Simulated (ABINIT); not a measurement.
**Beyond one shot: BaTiO3 (P4mm)**

Wanted: G0W0 and self-consistent gaps of BaTiO3 (P4mm), with the cost of the cycles.

Main program and level: ABINIT 10.8.3; PBE and many-body steps on it, plane waves.

**1. The starting structure**

The structure is tetragonal, space group P4mm (No. 99). Conventional cell: a = 3.990 Å, b = 3.990 Å, c = 4.023 Å, α = 90.00°, β = 90.00°, γ = 90.00°. Nearest to Ba lie 12 O at 2.80 to 2.87 Å. Nearest to Ti lie 6 O at 1.84 to 2.18 Å. Nearest to O lie 2 Ti at 1.84 to 2.18 Å and 4 Ba at 2.82 Å. Nearest to O lie 2 Ti at 2.00 Å and 4 Ba at 2.80 to 2.87 Å. Farther neighbours and most contacts between anions are not listed.

The cell and positions come from the Crystallography Open Database and are kept as given unless a step says otherwise. Spin-orbit coupling is left out unless a step names it.

**2. Empty states on the mesh, 4×4×4 mesh, 60 bands**

This step: ABINIT 10.8.3; DFT, PBE, plane waves, norm-conserving pseudopotentials.

The sums over transitions need many empty states on a uniform mesh; this step solves for them.

Input file run.abi:

```
acell 3*1.0 Angstrom
rprim 
  3.990480000000 0.000000000000 0.000000000000
  0.000000000000 3.990480000000 0.000000000000
  0.000000000000 0.000000000000 4.023030000000
ntypat 3
znucl 56 22 8
natom 5
typat 1 2 3 3 3
xred 
  0.000000000000 0.000000000000 0.000000000000
  0.500000000000 0.500000000000 0.522000000000
  0.500000000000 0.500000000000 0.979000000000
  0.500000000000 0.000000000000 0.488000000000
  0.000000000000 0.500000000000 0.488000000000
pp_dirpath "pseudos"
pseudos "Ba.upf, Ti.upf, O.upf"
ecut 38
ngkpt 4 4 4
nshiftk 1
shiftk 0 0 0
kptopt 1
chksymbreak 0
iscf -2
irdden 1
istwfk *1
nband 60
nbdbuf 4
tolwfr 1e-09
nstep 60
prtvol 0
indata_prefix "in"
outdata_prefix "out"
tmpdata_prefix "tmp"
```

Launch:

```console
> OMP_NUM_THREADS=1 mpirun -n 4 abinit run.abi > log
```

Numbers of over 12 decimals in the logs are rounded to 6 here.

Output:

```text
.Version 10.8.3 of ABINIT. v10.8.2 released Aug 2026.

 Symmetries : space group P4 m m (# 99); Bravais tP (primitive tetrag.)
[... echo of the input left out ...]
== DATASET  1 ==================================================================
-   mpi_nproc: 4, omp_nthreads: 1 (-1 if OMP is not activated)

--- !DatasetInfo
iteration_state: {dtset: 1, }
dimensions: {natom: 5, nkpt: 18, mband: 60, nsppol: 1, nspinor: 1, nspden: 1, mpw: 4868, }
cutoff_energies: {ecut:  38.0, pawecutdg:  -1.0, }
[...]
1.01710    1.01710    1.09072    1.09966    1.17495    1.18517    1.18517    1.30180
   1.30342    1.30342    1.38234    1.38771    1.40680    1.40680    1.41741    1.43188
   1.45816    1.45833    1.45833    1.56462
 prteigrs : prtvol=0 or 1, do not print more k-points.

== END DATASET(S) ==============================================================
================================================================================

 -outvars: echo values of variables after computation  --------
            nband          60
             nkpt          18
          spgroup          99
 [... the other variables as echoed above ...]

 Calculation completed.
```

Wall time 26 s (4 MPI ranks of Intel Xeon 6975P-C (Granite Rapids), shared host); peak memory 0.39 GiB.

This step gave:

```yaml
gap: 1.851 eV
k_of_the_valence_top: 0.5, 0.5, 0.5
k_of_the_conduction_bottom: 0, 0, 0
least_direct_gap: 2.222 eV
k_points_computed: 18
lowest_point_of_the_top_converged_band_above_the_valence_top: 30.37 eV
```

On this mesh the gap is 1.851 eV.

The density comes from a self-consistent run that is not shown.

**3. Screening, 4×4×4 mesh, 56 bands, screening to 87.1 eV**

The RPA dielectric matrix is built and inverted for each q.

This step: RPA screening on PBE, plane waves, norm-conserving pseudopotentials.

run.abi, as its differences from that of step 2:

```diff
@@ -23,10 +23,11 @@
 chksymbreak 0
-iscf -2
-irdden 1
 istwfk *1
-nband 60
-nbdbuf 4
-tolwfr 1e-09
-nstep 60
-prtvol 0
+occopt 1
+irdwfk 1
+optdriver 3
+nband 56
+ecuteps 3.2
+inclvkb 2
+awtr 1
+symchi 1
 indata_prefix "in"
```

Output:

```text
.Version 10.8.3 of ABINIT. v10.8.2 released Aug 2026.

 Symmetries : space group P4 m m (# 99); Bravais tP (primitive tetrag.)
[... echo of the input left out ...]
== DATASET  1 ==================================================================
-   mpi_nproc: 4, omp_nthreads: 1 (-1 if OMP is not activated)

--- !DatasetInfo
iteration_state: {dtset: 1, }
dimensions: {natom: 5, nkpt: 18, mband: 56, nsppol: 1, nspinor: 1, nspden: 1, mpw: 4868, }
cutoff_energies: {ecut:  38.0, pawecutdg:  -1.0, }
electrons: {nelect:   4.00000000E+01, charge:   0.00000000E+00, occopt:   1.00000000E+00, tsmear:   1.00000000E-02, }

 SCREENING: Calculation of the susceptibility and dielectric matrices

 Based on a program developped by R.W. Godby, V. Olevano, G. Onida, and L. Reining.
 Incorporated in ABINIT by V. Olevano, G.-M. Rignanese, and M. Torrent.
.Using double precision arithmetic ; gwpc =  8

[... cell and pseudopotentials left out ...]
--------------------------------------------------------------------------------

 ==== K-mesh for the wavefunctions ====
 Number of points in the irreducible wedge :    18
[... list of points left out ...]
 Together with  8 symmetry operations and time-reversal symmetry
 yields    64 points in the full Brillouin Zone.

 ==== Q-mesh for the screening function ====
 Number of points in the irreducible wedge :    18
[... list of points left out ...]
 Together with  8 symmetry operations and time-reversal symmetry
 yields    64 points in the full Brillouin Zone.

 setmesh: FFT mesh size selected  =    27x   27x   27
          total number of points  =        19683

 vcoul_init : cutoff-mode = AUXILIARY_FUNCTION
 q-points for optical limit:   1
     1)      0.000010    0.000020    0.000030

- screening: taking advantage of time-reversal symmetry
- Maximum band index for partially occupied states nbvw = 20
- Remaining bands to be divided among processors   nbcw = 36
- Number of bands treated by each node ~9

 Number of electrons calculated from density =   40.0000; Expected =   40.0000
 average of density, n =  0.092525
 r_s =    1.3716
 omega_plasma =   29.3417 [eV]

 calculating chi0 at frequencies [eV] :
  1    0.000000E+00    0.000000E+00
  2    0.000000E+00    2.934172E+01

--------------------------------------------------------------------------------
  q-point number  1        q = ( 0.000000, 0.000000, 0.000000) [r.l.u.]
--------------------------------------------------------------------------------
[... chi0 elements left out ...]
 For q-point:  0.000010 0.000020 0.000030
  dielectric constant =   5.8517
  dielectric constant without local fields =   6.3757

  Average fulfillment of the sum rule on Im[epsilon] for q-point    1 :     38.30  [%]
[... wings left out ...]
  q-point number  2        q = ( 0.250000, 0.000000, 0.000000) [r.l.u.]
--------------------------------------------------------------------------------
[... chi0 elements left out ...]
  Average fulfillment of the sum rule on Im[epsilon] for q-point    2 :     58.28  [%]

 [... 16 further q-points ...]
```

Wall time 39 s (4 MPI ranks); peak memory 1.2 GiB.

This step gave:

| Item | Value |
| --- | --- |
| ε∞ with local fields, on this mesh, along the program's q direction | 5.852 |
| the same without local fields | 6.376 |
| plasma frequency | 29.34 eV |
| plane waves in the screening matrix | 123 |

Local fields lower ε∞ by 8 %. On a Γ-centred mesh this coarse the value itself is usually too large, while a short band sum pulls it down.

**4. G0W0**

The self-energy is evaluated for the states that the input lists, and the levels follow from it, in one-shot runs by the linearised quasiparticle equation.

This step: G0W0 on PBE, plane waves, norm-conserving pseudopotentials.

run.abi, as its differences from that of step 3:

```diff
@@ -26,8 +26,17 @@
 irdwfk 1
-optdriver 3
+optdriver 4
 nband 56
+gwcalctyp 0
+ecutsigx 38
+symsigma 1
+nkptgw 2
+kptgw 
+  0.5000000000 0.5000000000 0.5000000000
+  0.0000000000 0.0000000000 0.0000000000
+bdgw 
+  18 23
+  19 23
 ecuteps 3.2
-inclvkb 2
-awtr 1
-symchi 1
+irdscr 1
+ppmodel 1
 indata_prefix "in"
```

Output:

```text
.Version 10.8.3 of ABINIT. v10.8.2 released Aug 2026.

 Symmetries : space group P4 m m (# 99); Bravais tP (primitive tetrag.)
[... echo of the input left out ...]
== DATASET  1 ==================================================================
-   mpi_nproc: 4, omp_nthreads: 1 (-1 if OMP is not activated)

--- !DatasetInfo
iteration_state: {dtset: 1, }
dimensions: {natom: 5, nkpt: 18, mband: 56, nsppol: 1, nspinor: 1, nspden: 1, mpw: 4868, }
cutoff_energies: {ecut:  38.0, pawecutdg:  -1.0, }
electrons: {nelect:   4.00000000E+01, charge:   0.00000000E+00, occopt:   1.00000000E+00, tsmear:   1.00000000E-02, }

 SIGMA: Calculation of the GW corrections

 Based on a program developped by R.W. Godby, V. Olevano, G. Onida, and L. Reining.
 Incorporated in ABINIT by V. Olevano, G.-M. Rignanese, and M. Torrent.
.Using double precision arithmetic ; gwpc =  8

[... cell and pseudopotentials left out ...]
--------------------------------------------------------------------------------

 ==== K-mesh for the wavefunctions ====
 Number of points in the irreducible wedge :    18
[... list of points left out ...]
 Together with  8 symmetry operations and time-reversal symmetry
 yields    64 points in the full Brillouin Zone.

 ==== Q-mesh for screening function ====
 Number of points in the irreducible wedge :    18
[... list of points left out ...]
 Together with  8 symmetry operations and time-reversal symmetry
 yields    64 points in the full Brillouin Zone.

 vcoul_init : cutoff-mode = AUXILIARY_FUNCTION
 q-points for optical limit:   1
     1)      0.000010    0.000020    0.000030
 setmesh: FFT mesh size selected  =    45x   45x   45
          total number of points  =        91125

 Number of electrons calculated from density =   40.0000; Expected =   40.0000
 average of density, n =  0.092525
 r_s =    1.3716
 omega_plasma =   29.3417 [eV]

 === KS Band Gaps ===
  >>>> For spin  1
   Minimum direct gap =   2.2217 [eV], located at k-point      :   0.0000  0.0000  0.0000
   Fundamental gap    =   1.8512 [eV], Top of valence bands at :   0.5000  0.5000  0.5000
                                       Bottom of conduction at :   0.0000  0.0000  0.0000
 SIGMA fundamental parameters:
 PLASMON POLE MODEL  1
 number of plane-waves for SigmaX                 4865
 number of plane-waves for SigmaC and W            123
 number of plane-waves for wavefunctions          4865
 number of bands                                    56
 number of independent spin polarizations            1
 number of spinorial components                      1
 number of k-points in IBZ                          18
 number of q-points in IBZ                          18
 number of symmetry operations                       8
 number of k-points in BZ                           64
 number of q-points in BZ                           64
 number of frequencies for dSigma/dE                 9
 frequency step for dSigma/dE [eV]                0.25
 number of omega for Sigma on real axis              0
 max omega for Sigma on real axis  [eV]           0.00
 zcut for avoiding poles [eV]                     0.10

 EPSILON^-1 parameters (SCR file):
 dimension of the eps^-1 matrix on file            123
 dimension of the eps^-1 matrix used               123
 number of plane-waves for wavefunctions          4865
 number of bands                                    56
 number of q-points in IBZ                          18
 number of frequencies                               2
 number of real frequencies                          1
 number of imag frequencies                          1

 matrix elements of self-energy operator (all in [eV])

 Perturbative Calculation

--- !SelfEnergy_ee
iteration_state: {dtset: 1, }
kpoint     : [   0.500,    0.500,    0.500, ]
spin       : 1
KS_gap     :    4.248
QP_gap     :    6.110
Delta_QP_KS:    1.863
data: !SigmaeeData |
     Band     E0 <VxcDFT>   SigX SigC(E0)      Z dSigC/dE  Sig(E)    E-E0       E
       18   6.542 -19.963 -24.993   5.398   0.764  -0.310 -19.682   0.281   6.823
       19   6.542 -19.963 -24.993   5.398   0.764  -0.310 -19.682   0.281   6.823
       20   6.718 -20.008 -25.051   5.449   0.762  -0.312 -19.698   0.309   7.027
       21  10.965 -21.853 -13.090  -5.813   0.736  -0.358 -19.681   2.172  13.137
       22  10.977 -21.854 -13.211  -5.649   0.740  -0.351 -19.637   2.217  13.194
       23  10.977 -21.854 -13.211  -5.649   0.740  -0.351 -19.637   2.217  13.194

--- !SelfEnergy_ee
iteration_state: {dtset: 1, }
kpoint     : [   0.000,    0.000,    0.000, ]
spin       : 1
KS_gap     :    2.222
QP_gap     :    3.791
Delta_QP_KS:    1.569
data: !SigmaeeData |
     Band     E0 <VxcDFT>   SigX SigC(E0)      Z dSigC/dE  Sig(E)    E-E0       E
       19   6.347 -20.006 -24.534   4.947   0.768  -0.301 -19.684   0.322   6.669
       20   6.347 -20.006 -24.534   4.947   0.768  -0.301 -19.684   0.322   6.669
       21   8.569 -18.775 -11.365  -4.982   0.779  -0.284 -16.884   1.891  10.460
       22   8.936 -19.060 -12.059  -4.540   0.778  -0.286 -17.146   1.914  10.851
       23   8.936 -19.060 -12.059  -4.540   0.778  -0.286 -17.146   1.914  10.851

== END DATASET(S) ==============================================================
================================================================================

 -outvars: echo values of variables after computation  --------
           etotal      0.0000000000E+00
            nband          56
             nkpt          18
          spgroup          99
 [... the other variables as echoed above ...]

 Calculation completed.
```

The job ended after 5.4 s (4 MPI ranks; peak memory 1.1 GiB; 20 s of CPU time).

Numbers from this step:

- G0W0 gap on the points computed: 3.433 eV
- starting gap on the mesh: 1.851 eV
- k of the valence top: 0.5, 0.5, 0.5
- k of the conduction bottom: 0, 0, 0
- Z at the valence top: 0.762
- Z at the conduction bottom: 0.779
- least direct G0W0 gap on the computed points: 3.791 eV

The gap on the mesh goes from 1.85 eV to 3.43 eV, a correction of +1.58 eV.

**5. QSGW, cycle 1**

This step: QSGW on PBE, plane waves, norm-conserving pseudopotentials.

run.abi, as its differences from that of step 4:

```diff
@@ -28,12 +28,44 @@
 nband 56
-gwcalctyp 0
+gwcalctyp 28
 ecutsigx 38
-symsigma 1
-nkptgw 2
+symsigma 0
+nkptgw 18
 kptgw 
+  0.0000000000 0.0000000000 0.0000000000
+  0.2500000000 0.0000000000 0.0000000000
+  0.5000000000 0.0000000000 0.0000000000
+  0.2500000000 0.2500000000 0.0000000000
+  0.5000000000 0.2500000000 0.0000000000
+  0.5000000000 0.5000000000 0.0000000000
+  0.0000000000 0.0000000000 0.2500000000
+  0.2500000000 0.0000000000 0.2500000000
+  0.5000000000 0.0000000000 0.2500000000
+  0.2500000000 0.2500000000 0.2500000000
+  0.5000000000 0.2500000000 0.2500000000
+  0.5000000000 0.5000000000 0.2500000000
+  0.0000000000 0.0000000000 0.5000000000
+  0.2500000000 0.0000000000 0.5000000000
+  0.5000000000 0.0000000000 0.5000000000
+  0.2500000000 0.2500000000 0.5000000000
+  0.5000000000 0.2500000000 0.5000000000
   0.5000000000 0.5000000000 0.5000000000
-  0.0000000000 0.0000000000 0.0000000000
 bdgw 
-  18 23
-  19 23
+  12 26
+  12 26
+  12 26
+  12 26
+  12 26
+  12 26
+  12 26
+  12 26
+  12 26
+  12 26
+  12 26
+  12 26
+  12 26
+  12 26
+  12 26
+  12 26
+  12 26
+  12 26
 ecuteps 3.2
@@ -41,2 +73,3 @@
 ppmodel 1
+rhoqpmix 0.3
 indata_prefix "in"
```

Output:

```text
.Version 10.8.3 of ABINIT. v10.8.2 released Aug 2026.

 Symmetries : space group P4 m m (# 99); Bravais tP (primitive tetrag.)
[... echo of the input left out ...]
== DATASET  1 ==================================================================
-   mpi_nproc: 4, omp_nthreads: 1 (-1 if OMP is not activated)

--- !DatasetInfo
iteration_state: {dtset: 1, }
dimensions: {natom: 5, nkpt: 18, mband: 56, nsppol: 1, nspinor: 1, nspden: 1, mpw: 4868, }
cutoff_energies: {ecut:  38.0, pawecutdg:  -1.0, }
electrons: {nelect:   4.00000000E+01, charge:   0.00000000E+00, occopt:   1.00000000E+00, tsmear:   1.00000000E-02, }

 SIGMA: Calculation of the GW corrections

 Based on a program developped by R.W. Godby, V. Olevano, G. Onida, and L. Reining.
 Incorporated in ABINIT by V. Olevano, G.-M. Rignanese, and M. Torrent.
.Using double precision arithmetic ; gwpc =  8

[... cell and pseudopotentials left out ...]
--------------------------------------------------------------------------------

 ==== K-mesh for the wavefunctions ====
 Number of points in the irreducible wedge :    18
[... list of points left out ...]
 Together with  8 symmetry operations and time-reversal symmetry
 yields    64 points in the full Brillouin Zone.

 ==== Q-mesh for screening function ====
 Number of points in the irreducible wedge :    18
[... list of points left out ...]
 Together with  8 symmetry operations and time-reversal symmetry
 yields    64 points in the full Brillouin Zone.

 vcoul_init : cutoff-mode = AUXILIARY_FUNCTION
 q-points for optical limit:   1
     1)      0.000010    0.000020    0.000030
 setmesh: FFT mesh size selected  =    45x   45x   45
          total number of points  =        91125

 Number of electrons calculated from density =   40.0000; Expected =   40.0000
[...]
spin       : 1
KS_gap     :    4.106
QP_gap     :    6.626
Delta_QP_KS:    2.519
data: !SigmaeeData |
     Band     E_DFT   <VxcDFT>   E(N-1)  <Hhartree>   SigX  SigC[E(N-1)]    Z     dSigC/dE  Sig[E(N)]  DeltaE  E(N)_pert E(N)_diago
[...]
--- !SelfEnergy_ee
iteration_state: {dtset: 1, }
kpoint     : [   0.500,    0.500,    0.500, ]
spin       : 1
KS_gap     :    4.248
QP_gap     :    6.792
Delta_QP_KS:    2.544
data: !SigmaeeData |
     Band     E_DFT   <VxcDFT>   E(N-1)  <Hhartree>   SigX  SigC[E(N-1)]    Z     dSigC/dE  Sig[E(N)]  DeltaE  E(N)_pert E(N)_diago
[...]
25    13.450   -11.758    13.450    25.208    -6.669    -3.639     1.000     0.000   -10.308     1.451    14.901    14.909
       26    13.450   -11.758    13.450    25.208    -6.669    -3.639     1.000     0.000   -10.308     1.451    14.900    14.909

 New Fermi energy :        3.329505E-01 Ha ,    9.060045E+00 eV

 === QP Band Gaps ===
  >>>> For spin  1
   Minimum direct gap =   4.2305 [eV], located at k-point      :   0.0000  0.0000  0.0000
   Fundamental gap    =   3.8726 [eV], Top of valence bands at :   0.5000  0.5000  0.5000
                                       Bottom of conduction at :   0.0000  0.0000  0.0000

 writing QP data on file : out_QPS

 Convergence of QP corrections
 >>>>> For spin  1 <<<<<
.  kptgw no:  1; Maximum DeltaE = (  -0.058   0.001) for band index: 13
.  kptgw no:  2; Maximum DeltaE = (  -0.120   0.002) for band index: 13
.  kptgw no:  3; Maximum DeltaE = (  -0.206   0.005) for band index: 13
[...]
.  kptgw no: 17; Maximum DeltaE = (  -0.239  -0.003) for band index: 12
.  kptgw no: 18; Maximum DeltaE = (   2.486  -0.010) for band index: 11

== END DATASET(S) ==============================================================
================================================================================

 -outvars: echo values of variables after computation  --------
           etotal      0.0000000000E+00
            nband          56
             nkpt          18
          spgroup          99
 [... the other variables as echoed above ...]

 Calculation completed.
```

It took 2.8 min on 4 MPI ranks; peak memory 2.5 GiB.

Numbers from this step:

| Quantity | Value |
| --- | --- |
| quasiparticle gap on the mesh | 3.872 eV |
| gap of the density functional on the mesh | 1.851 eV |
| k of the valence top | 0.5, 0.5, 0.5 |
| k of the conduction bottom | 0, 0, 0 |
| Z at the valence top | 1 |
| Z at the conduction bottom | 1 |
| least direct quasiparticle gap on the computed points | 4.23 eV |

Against G0W0 in ABINIT (4×4×4 mesh, 56 bands, screening to 87.1 eV, Godby-Needs plasmon pole), the gap moves by +0.439 eV.

(Part 1 of 5 ends here.)

[Paths, hosts, dates, memory and timing lines, banners, echoed tables and standing remarks are left out of the program output.]

[Logs are printed without paths, hosts, clocks, repeated set-up lines and the standing remarks that a program may print on its own settings, such as how far it seeks lower states.]

[Runs of the session that timed out or met a known fault of the program may be left out.]

[Hosts, paths, dates, database ids (printed as entryN), source tags and the programs' standing remarks are cut or masked in the printed files.]

[G0W0 gaps are taken among the corrected bands and points alone; a level outside them can change the order at an edge.]

[Where the unnamed code stands beside ABINIT at settings called matched, ABINIT's density can come from a denser mesh and the files from another edition; pairs whose starting gaps differed by over 0.03 eV were left out, so agreement reads better than it is.]
